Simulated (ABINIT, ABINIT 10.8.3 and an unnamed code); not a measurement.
**Au2S (Pn-3m): one GW calculation in two programs**

Wanted: a cross-check of GW on Au2S (Pn-3m) between programs and kinds of potentials.

Calculated with ABINIT 10.8.3 and the unnamed code; LDA and many-body steps on it, plane waves.

In doubt: one-shot GW on d or f shells is unsure (step 5), so the values of those runs are not to be relied on.

## (1) Starting point

Symmetry: Pn-3m, No. 224, cubic system. Conventional cell: a = 5.274 Å, b = 5.274 Å, c = 5.274 Å, α = 90.00°, β = 90.00°, γ = 90.00°. Nearest to S lie 4 Au at 2.28 Å. Nearest to Au lie 2 S at 2.28 Å. Farther neighbours and most contacts between anions are not listed.

The cell and positions are those that the Materials Project relaxed with its own functionals (PBE, PBE+U or r2SCAN), kept fixed. Spin-orbit coupling is left out unless a step names it.

## (2) Empty states on the mesh, 2×2×2 mesh, 529 bands

This step: ABINIT 10.8.3; DFT, LDA, plane waves, norm-conserving pseudopotentials.

The sums over transitions need many empty states on a uniform mesh; this step solves for them.

run.abi

```
acell 3*1.0 Angstrom
rprim 
  5.273982180000 0.000000000000 0.000000000000
  0.000000000000 5.273982180000 0.000000000000
  0.000000000000 0.000000000000 5.273982180000
ntypat 2
znucl 16 79
natom 6
typat 1 1 2 2 2 2
xred 
  -0.000000000000 0.000000000000 -0.000000000000
  0.500000000000 0.500000000000 0.500000000000
  0.250000000000 0.250000000000 0.750000000000
  0.750000000000 0.250000000000 0.250000000000
  0.250000000000 0.750000000000 0.250000000000
  0.750000000000 0.750000000000 0.750000000000
pp_dirpath "pseudos"
pseudos "S.upf, Au.upf"
ecut 28
ngkpt 2 2 2
nshiftk 1
shiftk 0 0 0
kptopt 1
chksymbreak 0
iscf -2
irdden 1
istwfk *1
nband 529
nbdbuf 48
tolwfr 1e-09
nstep 60
prtvol 0
indata_prefix "in"
outdata_prefix "out"
tmpdata_prefix "tmp"
```

Started as:

```bash
OMP_NUM_THREADS=1 mpirun -n 8 abinit run.abi > log
```

Numbers of over 12 decimals in the logs are rounded to 6 here.

The program printed:

```text
.Version 10.8.3 of ABINIT. v10.8.2 released Aug 2026.

 Symmetries : space group Pn -3 m (#224); Bravais cP (primitive cubic)
[... echo of the input left out ...]
== DATASET  1 ==================================================================
-   mpi_nproc: 8, omp_nthreads: 1 (-1 if OMP is not activated)
-    --> not optimal distribution: autoparal keyword recommended in input file <--

--- !DatasetInfo
iteration_state: {dtset: 1, }
dimensions: {natom: 6, nkpt: 4, mband: 529, nsppol: 1, nspinor: 1, nspden: 1, mpw: 7088, }
cutoff_energies: {ecut:  28.0, pawecutdg:  -1.0, }
[...]
4.49459    4.50566    4.50569    4.52167    4.52170    4.52174    4.53945    4.53963
   4.56077    4.56116    4.56172    4.56218    4.56277    4.56366    4.60380    4.61018
   4.61585
 prteigrs : prtvol=0 or 1, do not print more k-points.

== END DATASET(S) ==============================================================
================================================================================

 -outvars: echo values of variables after computation  --------
            nband         529
             nkpt           4
          spgroup         224
 [... the other variables as echoed above ...]

 Calculation completed.
```

This step gave:

* gap: 1.989 eV
* k of the valence top: 0, 0, 0
* k of the conduction bottom: 0, 0, 0
* least direct gap: 1.989 eV
* k points computed: 4
* lowest point of the top converged band, above the valence top: 111.0491 eV

On this mesh the gap is 1.989 eV.

The density comes from a self-consistent run that is not shown.

## (3) Screening, 2×2×2 mesh, 222 bands, screening to 141.5 eV

The RPA dielectric matrix is built and inverted for each q.

This step: RPA screening on LDA, plane waves, norm-conserving pseudopotentials.

Edit run.abi of step 2 so:

```diff
@@ -24,10 +24,11 @@
 chksymbreak 0
-iscf -2
-irdden 1
 istwfk *1
-nband 529
-nbdbuf 48
-tolwfr 1e-09
-nstep 60
-prtvol 0
+occopt 1
+irdwfk 1
+optdriver 3
+nband 222
+ecuteps 5.2
+inclvkb 2
+awtr 1
+symchi 1
 indata_prefix "in"
```

The program printed:

```text
.Version 10.8.3 of ABINIT. v10.8.2 released Aug 2026.

 Symmetries : space group Pn -3 m (#224); Bravais cP (primitive cubic)
[... echo of the input left out ...]
== DATASET  1 ==================================================================
-   mpi_nproc: 8, omp_nthreads: 1 (-1 if OMP is not activated)

--- !DatasetInfo
iteration_state: {dtset: 1, }
dimensions: {natom: 6, nkpt: 4, mband: 222, nsppol: 1, nspinor: 1, nspden: 1, mpw: 7088, }
cutoff_energies: {ecut:  28.0, pawecutdg:  -1.0, }
electrons: {nelect:   8.80000000E+01, charge:   0.00000000E+00, occopt:   1.00000000E+00, tsmear:   1.00000000E-02, }

 SCREENING: Calculation of the susceptibility and dielectric matrices

 Based on a program developped by R.W. Godby, V. Olevano, G. Onida, and L. Reining.
 Incorporated in ABINIT by V. Olevano, G.-M. Rignanese, and M. Torrent.
.Using double precision arithmetic ; gwpc =  8

[... cell and pseudopotentials left out ...]
--------------------------------------------------------------------------------

 ==== K-mesh for the wavefunctions ====
 Number of points in the irreducible wedge :     4
[... list of points left out ...]
 Together with 48 symmetry operations and time-reversal symmetry
 yields     8 points in the full Brillouin Zone.

 ==== Q-mesh for the screening function ====
 Number of points in the irreducible wedge :     4
[... list of points left out ...]
 Together with 48 symmetry operations and time-reversal symmetry
 yields     8 points in the full Brillouin Zone.

 setmesh: FFT mesh size selected  =    36x   36x   36
          total number of points  =        46656

 vcoul_init : cutoff-mode = AUXILIARY_FUNCTION
 q-points for optical limit:   1
     1)      0.000010    0.000020    0.000030

- screening: taking advantage of time-reversal symmetry
- Maximum band index for partially occupied states nbvw = 44
- Remaining bands to be divided among processors   nbcw = 178
- Number of bands treated by each node ~22

 Number of electrons calculated from density =   88.0000; Expected =   88.0000
 average of density, n =  0.088894
 r_s =    1.3900
 omega_plasma =   28.7601 [eV]

 calculating chi0 at frequencies [eV] :
  1    0.000000E+00    0.000000E+00
  2    0.000000E+00    2.876012E+01

--------------------------------------------------------------------------------
  q-point number  1        q = ( 0.000000, 0.000000, 0.000000) [r.l.u.]
--------------------------------------------------------------------------------
[... chi0 elements left out ...]
 For q-point:  0.000010 0.000020 0.000030
  dielectric constant =  10.9046
  dielectric constant without local fields =  12.5374

  Average fulfillment of the sum rule on Im[epsilon] for q-point    1 :     65.87  [%]
[... wings left out ...]
  q-point number  2        q = ( 0.500000, 0.000000, 0.000000) [r.l.u.]
--------------------------------------------------------------------------------
[... chi0 elements left out ...]
  Average fulfillment of the sum rule on Im[epsilon] for q-point    2 :     72.96  [%]

 [... 2 further q-points ...]
```

Numbers from this step:

| Item | Value |
| --- | --- |
| ε∞ with local fields, on this mesh, along the program's q direction | 10.90 |
| the same without local fields | 12.54 |
| plasma frequency | 28.76 eV |
| plane waves in the screening matrix | 587 |

Local fields lower ε∞ by 13 %. On a Γ-centred mesh this coarse the value itself is usually too large, while a short band sum pulls it down.

## (4) ABINIT, norm-conserving, Godby-Needs plasmon pole

The self-energy is evaluated for the states that the input lists, and the levels follow from it, in one-shot runs by the linearised quasiparticle equation.

This step: G0W0 on LDA, plane waves, norm-conserving pseudopotentials.

Edit run.abi of step 3 so:

```diff
@@ -27,8 +27,15 @@
 irdwfk 1
-optdriver 3
+optdriver 4
 nband 222
+gwcalctyp 0
+ecutsigx 28
+symsigma 1
+nkptgw 1
+kptgw 
+  0.0000000000 0.0000000000 0.0000000000
+bdgw 
+  42 46
 ecuteps 5.2
-inclvkb 2
-awtr 1
-symchi 1
+irdscr 1
+ppmodel 1
 indata_prefix "in"
```

The program printed:

```text
.Version 10.8.3 of ABINIT. v10.8.2 released Aug 2026.

 Symmetries : space group Pn -3 m (#224); Bravais cP (primitive cubic)
[... echo of the input left out ...]
== DATASET  1 ==================================================================
-   mpi_nproc: 8, omp_nthreads: 1 (-1 if OMP is not activated)

--- !DatasetInfo
iteration_state: {dtset: 1, }
dimensions: {natom: 6, nkpt: 4, mband: 222, nsppol: 1, nspinor: 1, nspden: 1, mpw: 7088, }
cutoff_energies: {ecut:  28.0, pawecutdg:  -1.0, }
electrons: {nelect:   8.80000000E+01, charge:   0.00000000E+00, occopt:   1.00000000E+00, tsmear:   1.00000000E-02, }

 SIGMA: Calculation of the GW corrections

 Based on a program developped by R.W. Godby, V. Olevano, G. Onida, and L. Reining.
 Incorporated in ABINIT by V. Olevano, G.-M. Rignanese, and M. Torrent.
.Using double precision arithmetic ; gwpc =  8

[... cell and pseudopotentials left out ...]
--------------------------------------------------------------------------------

 ==== K-mesh for the wavefunctions ====
 Number of points in the irreducible wedge :     4
[... list of points left out ...]
 Together with 48 symmetry operations and time-reversal symmetry
 yields     8 points in the full Brillouin Zone.

 ==== Q-mesh for screening function ====
 Number of points in the irreducible wedge :     4
[... list of points left out ...]
 Together with 48 symmetry operations and time-reversal symmetry
 yields     8 points in the full Brillouin Zone.

 vcoul_init : cutoff-mode = AUXILIARY_FUNCTION
 q-points for optical limit:   1
     1)      0.000010    0.000020    0.000030
 setmesh: FFT mesh size selected  =    48x   48x   48
          total number of points  =       110592

 Number of electrons calculated from density =   88.0000; Expected =   88.0000
 average of density, n =  0.088894
 r_s =    1.3900
 omega_plasma =   28.7601 [eV]

 === KS Band Gaps ===
  >>>> For spin  1
   Minimum direct gap =   1.9888 [eV], located at k-point      :   0.0000  0.0000  0.0000
   Fundamental gap    =   1.9888 [eV], Top of valence bands at :   0.0000  0.0000  0.0000
                                       Bottom of conduction at :   0.0000  0.0000  0.0000
 SIGMA fundamental parameters:
 PLASMON POLE MODEL  1
 number of plane-waves for SigmaX                 6979
 number of plane-waves for SigmaC and W            587
 number of plane-waves for wavefunctions          6979
 number of bands                                   222
 number of independent spin polarizations            1
 number of spinorial components                      1
 number of k-points in IBZ                           4
 number of q-points in IBZ                           4
 number of symmetry operations                      48
 number of k-points in BZ                            8
 number of q-points in BZ                            8
 number of frequencies for dSigma/dE                 9
 frequency step for dSigma/dE [eV]                0.25
 number of omega for Sigma on real axis              0
 max omega for Sigma on real axis  [eV]           0.00
 zcut for avoiding poles [eV]                     0.10

 EPSILON^-1 parameters (SCR file):
 dimension of the eps^-1 matrix on file            587
 dimension of the eps^-1 matrix used               587
 number of plane-waves for wavefunctions          6979
 number of bands                                   222
 number of q-points in IBZ                           4
 number of frequencies                               2
 number of real frequencies                          1
 number of imag frequencies                          1

 matrix elements of self-energy operator (all in [eV])

 Perturbative Calculation

--- !SelfEnergy_ee
iteration_state: {dtset: 1, }
kpoint     : [   0.000,    0.000,    0.000, ]
spin       : 1
KS_gap     :    1.989
QP_gap     :    2.516
Delta_QP_KS:    0.527
data: !SigmaeeData |
     Band     E0 <VxcDFT>   SigX SigC(E0)      Z dSigC/dE  Sig(E)    E-E0       E
       42   4.579 -18.163 -21.080   2.838   0.804  -0.244 -18.227  -0.064   4.515
       43   4.579 -18.163 -21.080   2.838   0.804  -0.244 -18.227  -0.064   4.515
       44   4.579 -18.163 -21.080   2.838   0.804  -0.244 -18.227  -0.064   4.515
       45   6.568  -9.303  -5.538  -3.209   0.832  -0.203  -8.840   0.463   7.031
       46   6.568  -9.303  -5.538  -3.209   0.832  -0.203  -8.840   0.463   7.031

== END DATASET(S) ==============================================================
================================================================================

 -outvars: echo values of variables after computation  --------
           etotal      0.0000000000E+00
            nband         222
             nkpt           4
          spgroup         224
 [... the other variables as echoed above ...]

 Calculation completed.
```

This step gave:

```yaml
g0w0_gap_on_the_points_computed: 2.516 eV
starting_gap_on_the_mesh: 1.989 eV
k_of_the_valence_top: 0, 0, 0
k_of_the_conduction_bottom: 0, 0, 0
z_at_the_valence_top: 0.804
z_at_the_conduction_bottom: 0.832
least_direct_g0w0_gap_on_the_computed_points: 2.516 eV
```

The gap on the mesh goes from 1.99 eV to 2.52 eV, a correction of +0.53 eV.

## (5) the unnamed code, norm-conserving, Godby-Needs plasmon pole

This step: unnamed code; G0W0 on LDA, plane waves, norm-conserving pseudopotentials.

Now the one-shot GW correction: screening in the RPA, then the self-energy of the levels asked for.

input.yaml

```yaml
crystal:
  lattice:
    - [5.27398218, 0.0, 0.0]
    - [0.0, 5.27398218, 0.0]
    - [0.0, 0.0, 5.27398218]
  atoms:
    - { symbol: S, position: [0.0, 0.0, 0.0] }
    - { symbol: S, position: [0.5, 0.5, 0.5] }
    - { symbol: Au, position: [0.25, 0.25, 0.75] }
    - { symbol: Au, position: [0.75, 0.25, 0.25] }
    - { symbol: Au, position: [0.25, 0.75, 0.25] }
    - { symbol: Au, position: [0.75, 0.75, 0.75] }
kpoints:
  mp_grid: { grid: [2, 2, 2] }
hamiltonian:
  xc: lda
  pseudopotentials: { kind: nc, accuracy: standard }
scf:
  occupations: { method: fixed }
gw:
  n_empty_bands: 178
  ecut_chi: 141.5
  qp_bands: [v2, c2]
  qp_kpoints: [[0.0, 0.0, 0.0]]
  screening: { model: godby_needs }
  pair_densities: pseudo
  plasmon_pole_fit_frequency: 28.7601
basis:
  ecutwfc: 761.92
```

Started as:

```bash
dft run input.yaml --threads 8 --pin off --max-ram 18432MiB --backend cpu --events-out ev --progress --plain --runs-dir out
```

The program printed:

```text
Warning: basis.ecutwfc = 761.92 eV is below the records' recommended 1034.032677 eV, and the density's cutoff is lower with it unless basis.ecutrho_ratio is high enough to keep the records' density cutoff: compare with a run at a higher cutoff
Engine: dft, aarch64-unknown-linux-gnu
Pseudopotentials: kind: nc
Pseudopotential: S, nc, valence charge 6, recommended cutoff 734.707429 eV (normal), S.nc.paw (PseudoDojo's, or run here from an input of PseudoDojo's; its table is named by hamiltonian.pseudopotentials.accuracy)
Pseudopotential: Au, nc, valence charge 19, recommended cutoff 1034.032677 eV (normal), Au.nc.paw (PseudoDojo's, or run here from an input of PseudoDojo's; its table is named by hamiltonian.pseudopotentials.accuracy)
Functional definition: SPW92
  exchange = slater_x
  correlation = pw_c
Crystal: 6 atoms, lattice volume = 146.695 Å³
Basis set: ecut = 761.92 eV, 6979 PW (Γ)
Bands: 53, of which v1, the nominal top of the filled ones, is band 44 counted from 1 (43 counted from 0)
Symmetry: 48 space group operations
Space group: Pn-3m (ITA 224), of the structure as read, at distance tolerance 5.3e-5 Å
k-points: 4 of 8
Non-local potential: S, projectors of the file, l = 0: 2, l = 1: 2, l = 2: 2
Non-local potential: Au, projectors of the file, l = 0: 2, l = 1: 2, l = 2: 2, l = 3: 1
Initial density: superposition of atomic densities (chi_scale 0.1, normalization cell, long waves kept (reshape's long-wave potential 0.00 eV rms))
Initial wavefunctions: pseudopotential atomic-orbital guess
Functional: x = slater, c = lda
SCF iter   1: F=—  HF=-16662.622068 eV  |F-HF|=—  |Δ(HF+E_count)|=         —  Δρ=6.20e-2  dr2=4.88e0  ethr=3.10e-3  ⟨swp⟩=5.8  Hψ=808  notcnv=0  defer=24
preconditioner: auto → Resta (q_TF=auto, 2.506 Å⁻¹)  ε∞=8.4  [insulator: Δε(μ)=1.324 eV  Ē_g=8.417 eV  n_scr=32 (ndim 8)  ℏωp=22.9 eV  f_vac=0.035  ε∞_Penn≈8.4]
SCF iter   2: F=—  HF=-16661.306091 eV  |F-HF|=—  |Δ(HF+E_count)|=    1.32e0  Δρ=2.12e-2  dr2=2.69e-1  ethr=3.10e-3  ⟨swp⟩=2.8  Hψ=355  notcnv=0  defer=25
SCF iter   3: F=—  HF=-16661.238422 eV  |F-HF|=—  |Δ(HF+E_count)|=   6.77e-2  Δρ=7.68e-3  dr2=2.87e-2  ethr=3.06e-4  ⟨swp⟩=2.2  Hψ=305  notcnv=0  defer=25
SCF iter   4: F=—  HF=-16661.231612 eV  |F-HF|=—  |Δ(HF+E_count)|=   6.81e-3  Δρ=7.48e-4  dr2=5.24e-4  ethr=3.26e-5  ⟨swp⟩=2.0  Hψ=261  notcnv=0  defer=27
SCF iter   5: F=—  HF=-16661.231719 eV  |F-HF|=—  |Δ(HF+E_count)|=   1.07e-4  Δρ=2.16e-4  dr2=6.11e-5  ethr=5.95e-7  ⟨swp⟩=2.5  Hψ=351  notcnv=0  defer=26
SCF iter   6: F=—  HF=-16661.231723 eV  |F-HF|=—  |Δ(HF+E_count)|=   4.53e-6  Δρ=7.62e-5  dr2=6.44e-6  ethr=6.94e-8  ⟨swp⟩=2.5  Hψ=354  notcnv=0  defer=27
SCF iter   7: F=—  HF=-16661.231723 eV  |F-HF|=—  |Δ(HF+E_count)|=   7.18e-7  Δρ=1.44e-5  dr2=3.09e-7  ethr=7.32e-9  ⟨swp⟩=2.5  Hψ=361  notcnv=0  defer=27
SCF iter   8: F=-16661.231723 eV  HF=-16661.231723 eV  |F-HF|=2.46e-9  |Δ(HF+E_count)|=   3.61e-8  Δρ=3.73e-6  dr2=1.46e-8  ethr=1.14e-10  ⟨swp⟩=15.8  Hψ=1041  notcnv=0
SCF 1 converged in 8 iterations: F = -16661.231723 eV  dr2 = 1.46e-8
NSCF: frozen V_eff on 4 k-points
G₀W₀ screening: q 1/4
[... further progress lines ...]
SCF converged after 8 iterations
Free energy (F): -16661.231723 eV
Harris-Foulkes:  -16661.231723 eV  (|F-HF|=2.46e-9)
Internal energy: -16661.231723 eV  (E = F + TS)
E sigma→0 (E₀):  -16661.231723 eV
Fermi energy:    8.621932 eV
--- Per-component energies (eV) ---
  E_band       = -1608.768594
  E_kinetic    = 4834.621751
  E_local      = -13468.863400  (includes V_loc(G=0)·N_el)
  E_nonlocal   = 328.116531
  E_hartree    = 4444.150289
  E_xc         = -2904.247354
  E_vxc        = -2190.932636  (∫ρ·V_xc dr)
  E_ewald      = -9895.009539
  E_smearing   = -0.000000  (= −TS)
  E_closure    = -0.000000  (closes the sum)
  Σ components = -16661.231723   (vs F -16661.231723, Δ=0.00e0)
--- Band table (eV) ---
  k-point 0: bands = [... 40 lower, 7.0295, 8.6219, 8.6219, 8.6219, 10.5936, 10.5936, 10.6861, 14.9510, ... 5 higher]
  k-point 1: bands = [... 40 lower, 7.9866, 7.9866, 8.2333, 8.2333, 12.7597, 12.7597, 12.9001, 12.9001, ... 5 higher]
  k-point 2: bands = [... 40 lower, 7.9833, 7.9833, 8.0485, 8.0485, 11.0784, 11.0784, 12.5992, 12.5992, ... 5 higher]
  k-point 3: bands = [... 40 lower, 7.6771, 7.9435, 7.9435, 7.9435, 12.0958, 12.0958, 12.0958, 13.5581, ... 5 higher]
--- G₀W₀: ω_p = 28.7601 eV, 8 q-points, 178 empty bands' worth ---
  eigenvalues of the whole cell's RPA ε∞ on this k-mesh (on a slab, of 1 + 4πα/V) = 11.0363, 11.0363, 11.0363; static W/v taken at q = 0 is 0.090610
  GN-PPA: 741520/2484133 pairs with Re ω̃² < 0 across q-mesh
  bands read: the sum over 222 bands ends inside a degenerate multiplet in 1 slot, whose members it reads at an even weight; the widest, k=3: bands 222 to 224 (counted from 1) at 1/3 each
    ik  band        ε_KS         Σx   Σc(E_QP)       V_xc       Z   E_QP_lin       E_QP  E_QP is
     0    43      8.6219   -21.4623     3.0560   -18.1560  0.7980     8.3713     8.3716  root
     0    44      8.6219   -21.4623     3.0560   -18.1560  0.7980     8.3713     8.3716  root
     0    45     10.5936    -5.5467    -3.4204    -9.3060  0.8254    10.9330    10.9325  root
     0    46     10.5936    -5.5467    -3.4204    -9.3060  0.8254    10.9330    10.9325  root
```

Wall time 15 s (8 threads); peak memory 1.1 GiB.

Numbers from this step:

```yaml
g0w0_gap_on_the_points_computed: 2.561 eV
starting_gap_on_the_mesh: 1.972 eV
z_at_the_valence_top: 0.7980
z_at_the_conduction_bottom: 0.8254
k_of_the_valence_top: 0, 0, 0
k_of_the_conduction_bottom: 0, 0, 0
gap_by_the_linearised_equation: 2.562 eV
```

Against G0W0 in ABINIT (2×2×2 mesh, 222 bands, screening to 141.5 eV, Godby-Needs plasmon pole), the gap moves by +0.045 eV.

[end of part 1 of 2]

[Paths, hosts, dates, memory and timing lines, banners, echoed tables and standing remarks are left out of the program output.]

[Logs are printed without paths, hosts, clocks, repeated set-up lines and the standing remarks that a program may print on its own settings, such as how far it seeks lower states.]

[Runs of the session that timed out or met a known fault of the program may be left out.]

[Hosts, paths, dates, database ids (printed as entryN), source tags and the programs' standing remarks are cut or masked in the printed files.]

[G0W0 gaps are taken among the corrected bands and points alone; a level outside them can change the order at an edge.]

[Where the unnamed code stands beside ABINIT at settings called matched, ABINIT's density can come from a denser mesh and the files from another edition; pairs whose starting gaps differed by over 0.03 eV were left out, so agreement reads better than it is.]
